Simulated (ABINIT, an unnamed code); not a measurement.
## HfS2 (P-3m1): third-order response

Aim: Raman and infrared lines of HfS2 (P-3m1).

Calculated with ABINIT 10.8.3; DFT LDA, scalar-relativistic, plane waves, PseudoDojo norm-conserving pseudopotentials.

### 1. Set-up

Symmetry: P-3m1, No. 164, trigonal system. Conventional cell: a = 3.640 Å, b = 3.640 Å, c = 6.056 Å, α = 90.00°, β = 90.00°, γ = 120.00°. Nearest to Hf lie 6 S at 2.54 Å. Nearest to S lie 3 Hf at 2.54 Å. Farther neighbours and most contacts between anions are not listed.

Coordinates:

```
Hf S
1.0
     3.63966    0.00000    0.00000
    -1.81983    3.15204    0.00000
     0.00000    0.00000    6.05556
Hf S
1 2
Cartesian
  0.0000 0.0000 0.0000
  1.8198 1.0507 4.6262
  0.0000 2.1014 1.4294
```

### 2. A first look

A first run with smearing and empty bands tells whether the crystal has a gap, which decides between fixed occupations and smearing later on.

Input file probe.abi:

```
# ground state
tolvrs 1.0d-08
prtden 1
prtwf 1

# basis, mesh and filling
ecut 25.0
ngkpt 6 6 4
nshiftk 1
shiftk 0.0 0.0 0.0
istwfk *1
occopt 7
tsmear 0.005
nband 19
nstep 100
diemac 9.0
prtebands 0
prtgsr 0

# cell and atoms
acell 6.877968486 6.877968486 11.4433546
rprim 
    1.0 0.0 0.0
    -0.5 0.8660254038 0.0
    0.0 0.0 1.0
ntypat 2
znucl 72 16
natom 3
typat 1 2 2
xred 
    0.0 0.0 0.0
    2/3 1/3 0.7639520500
    1/3 2/3 0.2360479500
pp_dirpath "./pseudo"
pseudos "Hf.upf, S.upf"
```

On the command line:

```console
> OMP_NUM_THREADS=1 mpirun -n 16 abinit probe.abi > probe.log
```

Numbers of over 12 decimals in the logs are rounded to 6 here.

probe.abo, the main output file:

```text
[banners, grids, parts of the stress and lines that vanish by symmetry left out]
- input  file    -> probe.abi
- output file    -> probe.abo
- root for input  files -> probei
[...]
Symmetries : space group P-3 m 1 (#164); Bravais hP (primitive hexag.)
[...]
mpw =        2822          nfft =       55296          nkpt =          24
[...]
== DATASET  1 ==================================================================
[...]
-    --> not optimal distribution: autoparal keyword recommended in input file <--
[...]
cutoff_energies: {ecut:  25.0, pawecutdg:  -1.0, }
[...]
ETOT  1  -78.667300707066    -7.867E+01 5.335E-02 1.573E+02
 ETOT  2  -78.691179983700    -2.388E-02 9.943E-03 2.497E+02
 ETOT  3  -78.737110850528    -4.593E-02 3.903E-03 5.426E+00
 ETOT  4  -78.737821425019    -7.106E-04 1.271E-03 7.618E-02
 ETOT  5  -78.737836918910    -1.549E-05 3.669E-04 4.429E-03
 ETOT  6  -78.737837248242    -3.293E-07 1.217E-04 8.074E-04
 ETOT  7  -78.737837325175    -7.693E-08 1.569E-04 7.486E-07
 ETOT  8  -78.737837325253    -7.704E-11 5.023E-05 2.145E-08
 ETOT  9  -78.737837325252     1.421E-14 1.308E-04 1.627E-09
 At SCF step    9       vres2   =  1.63E-09 < tolvrs=  1.00E-08 =>converged.
[...]
sigma(1 1)=  1.78330134E-04  sigma(3 2)=  0.00000000E+00
  sigma(2 2)=  1.78330134E-04  sigma(3 1)=  0.00000000E+00
  sigma(3 3)=  1.22294928E-04  sigma(2 1)=  0.00000000E+00
[...]
convergence: {deltae:  1.421E-14, res2:  1.627E-09, residm:  1.308E-04, diffor: null, }
etotal    :  -7.87378373E+01
[...]
sigma(1 1)=  1.78330134E-04  sigma(3 2)=  0.00000000E+00
  sigma(2 2)=  1.78330134E-04  sigma(3 1)=  0.00000000E+00
  sigma(3 3)=  1.22294928E-04  sigma(2 1)=  0.00000000E+00
[...]
- sigma(1 1)=  5.24665369E+00  sigma(3 2)=  0.00000000E+00
- sigma(2 2)=  5.24665368E+00  sigma(3 1)=  0.00000000E+00
- sigma(3 3)=  3.59804100E+00  sigma(2 1)=  0.00000000E+00
[...]
fcart     -1.5659538008E-28  3.0136794948E-29 -0.0000000000E+00
           strten      1.7833013413E-04  1.7833013397E-04  1.2229492792E-04
================================================================================

[key lines of the parts left out:]
pressure_GPa:  -4.6971E+00
```

The job ended after 5 s (16 MPI ranks of Arm Neoverse V2, shared host; 78 s of CPU time).

Read from the output:

* volume per atom: 23.16 Å³
* pressure: -4.697 GPa
* gap on the k-mesh: 1.072 eV

A gap of 1.1 eV opens on this mesh, so the crystal is taken as an insulator; the printed pressure holds the stress of the finite basis too.

### 3. Relaxing the cell and atoms

The harmonic expansion needs vanishing forces, and a free crystal bears no stress, so cell and atoms are brought to rest. Stress is more sensitive to the basis than forces are: the last 3 Ha under the cutoff are smoothed with ecutsm, and the cutoff is raised above that of the later runs.

Input file relax.abi:

```
# relaxation
ionmov 2
optcell 2
dilatmx 1.08
ntime 40
tolmxf 1.0d-05
tolvrs 1.0d-14
prtwf 0
prtden 0
chksymtnons 0

# basis, mesh and filling
ecut 32.0
ecutsm 3.0
ngkpt 9 9 4
nshiftk 1
shiftk 0.0 0.0 0.0
istwfk *1
occopt 1
nband 12
nstep 100
diemac 9.0
prtebands 0
prtgsr 0

# cell and atoms
acell 6.877968486 6.877968486 11.4433546
rprim 
    1.0 0.0 0.0
    -0.5 0.8660254038 0.0
    0.0 0.0 1.0
ntypat 2
znucl 72 16
natom 3
typat 1 2 2
xred 
    0.0 0.0 0.0
    2/3 1/3 0.7639520500
    1/3 2/3 0.2360479500
pp_dirpath "./pseudo"
pseudos "Hf.upf, S.upf"
```

On the command line:

```console
> OMP_NUM_THREADS=1 mpirun -n 16 abinit relax.abi > relax.log
```

relax.abo, the main output file:

```text
[banners, grids, parts of the stress and lines that vanish by symmetry left out]
- input  file    -> relax.abi
- output file    -> relax.abo
- root for input  files -> relaxi
[...]
Symmetries : space group P-3 m 1 (#164); Bravais hP (primitive hexag.)
[...]
mpw =        5167          nfft =      102400          nkpt =          43
[...]
== DATASET  1 ==================================================================
[...]
cutoff_energies: {ecut:  32.0, pawecutdg:  -1.0, }
[...]
ETOT  1  -78.643419945176    -7.864E+01 7.181E-02 2.889E+02
 ETOT  2  -78.692548554317    -4.913E-02 5.399E-03 4.599E+02
 ETOT  3  -78.737794352356    -4.525E-02 6.452E-03 7.533E+00
 ETOT  4  -78.738435395436    -6.410E-04 2.006E-04 1.162E-01
 ETOT  5  -78.738458288389    -2.289E-05 8.188E-05 6.208E-03
[...]
At SCF step   20       vres2   =  3.98E-15 < tolvrs=  1.00E-14 =>converged.
[...]
sigma(1 1)=  1.77196164E-04  sigma(3 2)=  0.00000000E+00
  sigma(2 2)=  1.77196164E-04  sigma(3 1)=  0.00000000E+00
  sigma(3 3)=  1.14154288E-04  sigma(2 1)=  0.00000000E+00
[...]
convergence: {deltae: -2.032E-12, res2:  3.980E-15, residm:  7.120E-18, diffor: null, }
etotal    :  -7.87384602E+01
[...]
ETOT  1  -78.712659102974    -7.871E+01 1.010E+03 5.174E+02
[...]
At SCF step   15       vres2   =  2.78E-15 < tolvrs=  1.00E-14 =>converged.
[...]
sigma(1 1)=  1.25584211E-04  sigma(3 2)=  0.00000000E+00
  sigma(2 2)=  1.25584211E-04  sigma(3 1)=  0.00000000E+00
  sigma(3 3)=  7.05661614E-05  sigma(2 1)=  0.00000000E+00
[...]
convergence: {deltae:  4.263E-14, res2:  2.776E-15, residm:  4.418E-16, diffor: null, }
etotal    :  -7.87394078E+01
[...]
ETOT  1  -78.622651112024    -7.862E+01 1.459E+03 2.278E+03
[...]
At SCF step   19       vres2   =  4.05E-17 < tolvrs=  1.00E-14 =>converged.
[...]
sigma(1 1)=  1.06050597E-05  sigma(3 2)=  0.00000000E+00
  sigma(2 2)=  1.06050595E-05  sigma(3 1)=  0.00000000E+00
  sigma(3 3)= -1.98519012E-05  sigma(2 1)=  0.00000000E+00
[...]
convergence: {deltae:  1.222E-12, res2:  4.047E-17, residm:  4.217E-16, diffor: null, }
etotal    :  -7.87401929E+01
[...]
ETOT  1  -78.740238769229    -7.874E+01 2.710E-07 3.249E-01
[...]
At SCF step   12       vres2   =  3.18E-15 < tolvrs=  1.00E-14 =>converged.
[...]
sigma(1 1)=  1.04913605E-05  sigma(3 2)=  0.00000000E+00
  sigma(2 2)=  1.04913603E-05  sigma(3 1)=  0.00000000E+00
  sigma(3 3)= -1.41851888E-05  sigma(2 1)=  0.00000000E+00
[...]
convergence: {deltae:  2.032E-12, res2:  3.182E-15, residm:  5.084E-16, diffor: null, }
etotal    :  -7.87402570E+01
[...]
ETOT  1  -78.731457581339    -7.873E+01 2.101E+00 1.811E+02
[...]
sigma(1 1)= -9.53554055E-06  sigma(3 2)=  0.00000000E+00
  sigma(2 2)= -9.53554072E-06  sigma(3 1)=  0.00000000E+00
[...]
convergence: {deltae:  1.108E-12, res2:  8.721E-15, residm:  4.324E-16, diffor: null, }
etotal    :  -7.87406015E+01
[...]
ETOT  1  -78.740619218186    -7.874E+01 3.133E-07 2.418E-02
[...]
convergence: {deltae:  2.984E-13, res2:  6.940E-15, residm:  2.689E-16, diffor: null, }
etotal    :  -7.87406224E+01
[...]
ETOT  1  -78.684909215041    -7.868E+01 7.783E+00 5.275E+02
[...]
convergence: {deltae: -1.180E-12, res2:  8.453E-15, residm:  6.196E-16, diffor: null, }
etotal    :  -7.87409257E+01
[...]
ETOT  1  -78.725749369708    -7.873E+01 3.591E-04 2.185E+02
[...]
convergence: {deltae:  1.890E-12, res2:  8.018E-16, residm:  3.785E-15, diffor: null, }
etotal    :  -7.87412695E+01
[...]
ETOT  1  -78.739838943621    -7.874E+01 3.323E+00 1.994E+01
[...]
convergence: {deltae:  6.821E-13, res2:  2.783E-16, residm:  2.375E-14, diffor: null, }
etotal    :  -7.87413358E+01
[...]
ETOT  1  -78.740977608477    -7.874E+01 2.076E-02 5.179E+00
[...]
convergence: {deltae: -5.116E-13, res2:  3.080E-15, residm:  1.364E-15, diffor: null, }
etotal    :  -7.87413433E+01
[...]
ETOT  1  -78.741341527618    -7.874E+01 2.781E-07 2.060E-02
[...]
At SCF step   12       vres2   =  4.00E-15 < tolvrs=  1.00E-14 =>converged.
[...]
sigma(2 2)=  1.05731031E-07  sigma(3 1)=  0.00000000E+00
  sigma(3 3)= -7.76716541E-07  sigma(2 1)=  0.00000000E+00
[...]
convergence: {deltae: -1.336E-12, res2:  4.000E-15, residm:  5.211E-17, diffor: null, }
etotal    :  -7.87413438E+01
[...]
ETOT  1  -78.741343753016    -7.874E+01 1.030E-09 8.096E-04
[...]
ETOT  9  -78.741343850156     1.066E-12 9.003E-17 3.875E-14
 ETOT 10  -78.741343850158    -2.331E-12 6.574E-18 4.867E-15
 At SCF step   10       vres2   =  4.87E-15 < tolvrs=  1.00E-14 =>converged.
[...]
sigma(1 1)=  4.18368816E-10  sigma(3 2)=  0.00000000E+00
  sigma(2 2)=  4.18175140E-10  sigma(3 1)=  0.00000000E+00
  sigma(3 3)= -1.32063273E-08  sigma(2 1)=  0.00000000E+00
[...]
convergence: {deltae: -2.331E-12, res2:  4.867E-15, residm:  6.574E-18, diffor: null, }
etotal    :  -7.87413439E+01
[...]
At Broyd/MD step  12, gradients are converged :
[...]
sigma(1 1)=  4.18368816E-10  sigma(3 2)=  0.00000000E+00
  sigma(2 2)=  4.18175140E-10  sigma(3 1)=  0.00000000E+00
  sigma(3 3)= -1.32063273E-08  sigma(2 1)=  0.00000000E+00
[...]
- sigma(1 1)=  1.23088355E-05  sigma(3 2)=  0.00000000E+00
- sigma(2 2)=  1.23031374E-05  sigma(3 1)=  0.00000000E+00
- sigma(3 3)= -3.88543563E-04  sigma(2 1)=  0.00000000E+00
[...]
fcart     -1.0704331932E-28 -6.1801489222E-29 -0.0000000000E+00
           strten      4.1836881615E-10  4.1817514035E-10 -1.3206327287E-08
================================================================================

[key lines of the parts left out:]
pressure_GPa:   1.2131E-04
Total energy (etotal) [Ha]= -7.87413438501579E+01
```

Run time: 1.7 min. Hardware: 16 MPI ranks; 28 min of CPU time.

The steps of the relaxation:

```csv
step,energy less that of the first step (eV),largest force (eV/Å),volume (Å³)
1,0.0000,0.3019,69.47
2,-0.0258,0.1056,68.50
3,-0.0471,0.2911,66.51
4,-0.0489,0.2662,66.44
5,-0.0583,0.0420,65.37
6,-0.0588,0.0454,65.32
7,-0.0671,0.1304,60.56
8,-0.0764,0.0286,63.02
9,-0.0782,0.0237,62.27
10,-0.0785,0.0068,61.90
11,-0.0785,0.0020,61.93
12,-0.0785,0.0000,61.94
```

| conventional cell, symmetrised | before | after | change |
| --- | --- | --- | --- |
| a (Å) | 3.640 | 3.550 | -2.5 % |
| b (Å) | 3.640 | 3.550 | -2.5 % |
| c (Å) | 6.056 | 5.676 | -6.3 % |
| volume (Å³/atom) | 23.16 | 20.65 | -10.8 % |

The atoms that moved most (Å, as changes of fractional coordinates times the final cell):

```
atom     dx     dy      dz  length
  S2  0.000  0.000  -0.102   0.102
  S3  0.000  0.000   0.102   0.102
```

Final coordinates:

```
Hf S
1.0
     3.54968    0.00000    0.00000
    -1.77484    3.07411    0.00000
     0.00000    0.00000    5.67614
Hf S
1 2
Direct
  0.00000 0.00000 0.00000
  0.66667 0.33333 0.74605
  0.33333 0.66667 0.25395
```

This step gave:

```
volume per atom : 20.65 Å³
pressure        : 1.21e-4 GPa
```

The volume changes by -10.8 % in this run and stands -10.8 % from the first cell.

### 4. Ground state

The response is built on these wavefunctions, so the potential is converged far more tightly than an energy would need. The mesh is shifted off Γ, since shifted meshes converge sums over the zone faster.

Input file gs.abi:

```
# ground state
tolvrs 1.0d-16
prtden 1
prtwf 1

# basis, mesh and filling
ecut 25.0
ngkpt 9 9 4
nshiftk 1
shiftk 0.0 0.0 0.5
istwfk *1
occopt 1
nband 12
nstep 100
diemac 9.0
prtebands 0
prtgsr 0

# cell and atoms
acell 6.707926574 6.707926574 10.72635601
rprim 
    1.0 0.0 0.0
    -0.5 0.8660254038 0.0
    0.0 0.0 1.0
ntypat 2
znucl 72 16
natom 3
typat 1 2 2
xred 
    0.0 0.0 0.0
    2/3 1/3 0.7460501605
    1/3 2/3 0.2539498395
pp_dirpath "./pseudo"
pseudos "Hf.upf, S.upf"
```

On the command line:

```console
> OMP_NUM_THREADS=1 mpirun -n 16 abinit gs.abi > gs.log
```

gs.abo, the main output file:

```text
[banners, grids, parts of the stress and lines that vanish by symmetry left out]
- input  file    -> gs.abi
- output file    -> gs.abo
- root for input  files -> gsi
[...]
Symmetries : space group P-3 m 1 (#164); Bravais hP (primitive hexag.)
[...]
mpw =        2515          nfft =       51200          nkpt =          38
[...]
== DATASET  1 ==================================================================
[...]
-    --> not optimal distribution: autoparal keyword recommended in input file <--
[...]
cutoff_energies: {ecut:  25.0, pawecutdg:  -1.0, }
[...]
ETOT  1  -78.665785254013    -7.867E+01 4.078E-02 1.146E+02
 ETOT  2  -78.711885319862    -4.610E-02 1.590E-03 1.550E+02
 ETOT  3  -78.740322582431    -2.844E-02 2.265E-03 5.634E+00
 ETOT  4  -78.741116336483    -7.938E-04 6.320E-05 4.407E-02
 ETOT  5  -78.741135045266    -1.871E-05 2.529E-05 1.573E-03
[...]
ETOT 20  -78.741136380323     1.705E-13 1.432E-17 3.501E-16
 ETOT 21  -78.741136380322     1.705E-13 2.740E-18 8.117E-17
 At SCF step   21       vres2   =  8.12E-17 < tolvrs=  1.00E-16 =>converged.
[...]
sigma(1 1)=  6.89019557E-06  sigma(3 2)=  0.00000000E+00
  sigma(2 2)=  6.89019537E-06  sigma(3 1)=  0.00000000E+00
  sigma(3 3)=  6.58917973E-06  sigma(2 1)=  0.00000000E+00
[...]
convergence: {deltae:  1.705E-13, res2:  8.117E-17, residm:  2.740E-18, diffor: null, }
etotal    :  -7.87411364E+01
[...]
sigma(1 1)=  6.89019557E-06  sigma(3 2)=  0.00000000E+00
  sigma(2 2)=  6.89019537E-06  sigma(3 1)=  0.00000000E+00
  sigma(3 3)=  6.58917973E-06  sigma(2 1)=  0.00000000E+00
[...]
- sigma(1 1)=  2.02716552E-01  sigma(3 2)=  0.00000000E+00
- sigma(2 2)=  2.02716547E-01  sigma(3 1)=  0.00000000E+00
- sigma(3 3)=  1.93860361E-01  sigma(2 1)=  0.00000000E+00
[...]
fcart     -1.0704331931E-28 -1.8540446765E-28 -0.0000000000E+00
           strten      6.8901955671E-06  6.8901953732E-06  6.5891797345E-06
================================================================================

[key lines of the parts left out:]
pressure_GPa:  -1.9976E-01
```

Wall time 6.6 s (16 MPI ranks).

Numbers from this step:

```yaml
pressure: -0.1998 GPa
```

The cell stands at -0.20 GPa: the relaxation ran with a smoothed and higher cutoff and on another k mesh.

### 5. Empty bands

Empty bands on the ground state's density check that the gap assumed so far is there in this cell.

Input file gap.abi:

```
# empty bands on the ground state's density
iscf -2
getden_filepath "gso_DEN"
tolwfr 1.0d-12
nbdbuf 2
prtwf 0

# basis, mesh and filling
ecut 25.0
ngkpt 9 9 6
nshiftk 1
shiftk 0.0 0.0 0.0
istwfk *1
occopt 1
nband 16
nstep 100
diemac 9.0
prtebands 0
prtgsr 0

# cell and atoms
acell 6.707926574 6.707926574 10.72635601
rprim 
    1.0 0.0 0.0
    -0.5 0.8660254038 0.0
    0.0 0.0 1.0
ntypat 2
znucl 72 16
natom 3
typat 1 2 2
xred 
    0.0 0.0 0.0
    2/3 1/3 0.7460501605
    1/3 2/3 0.2539498395
pp_dirpath "./pseudo"
pseudos "Hf.upf, S.upf"
```

On the command line:

```console
> OMP_NUM_THREADS=1 mpirun -n 16 abinit gap.abi > gap.log
```

gap.abo, the main output file:

```text
[banners, grids, parts of the stress and lines that vanish by symmetry left out]
- input  file    -> gap.abi
- output file    -> gap.abo
- root for input  files -> gapi
[...]
Symmetries : space group P-3 m 1 (#164); Bravais hP (primitive hexag.)
[...]
mpw =        2522          nfft =       51200          nkpt =          62
[...]
== DATASET  1 ==================================================================
[...]
cutoff_energies: {ecut:  25.0, pawecutdg:  -1.0, }
[...]
-outvars: echo values of variables after computation
            acell      6.7079265740E+00  6.7079265740E+00  1.0726356010E+01 Bohr
================================================================================
```

Run time: 5.1 s. Hardware: 16 MPI ranks.

Read from the output:

* gap on the k-mesh: 0.6563 eV

In this cell the gap on the mesh is 0.66 eV, indirect (smallest direct 1.6 eV), so fixed occupations hold.

(Part 1 of 4 ends here.)

[Host names and launcher messages were left out of these logs when they were recorded.]

[Logs are printed without paths, hosts, clocks, repeated set-up lines and the standing remarks that a program may print on its own settings, such as how far it seeks lower states.]

[Hosts, paths, dates, database ids (printed as entryN), source tags and the programs' standing remarks are cut or masked in the printed files.]
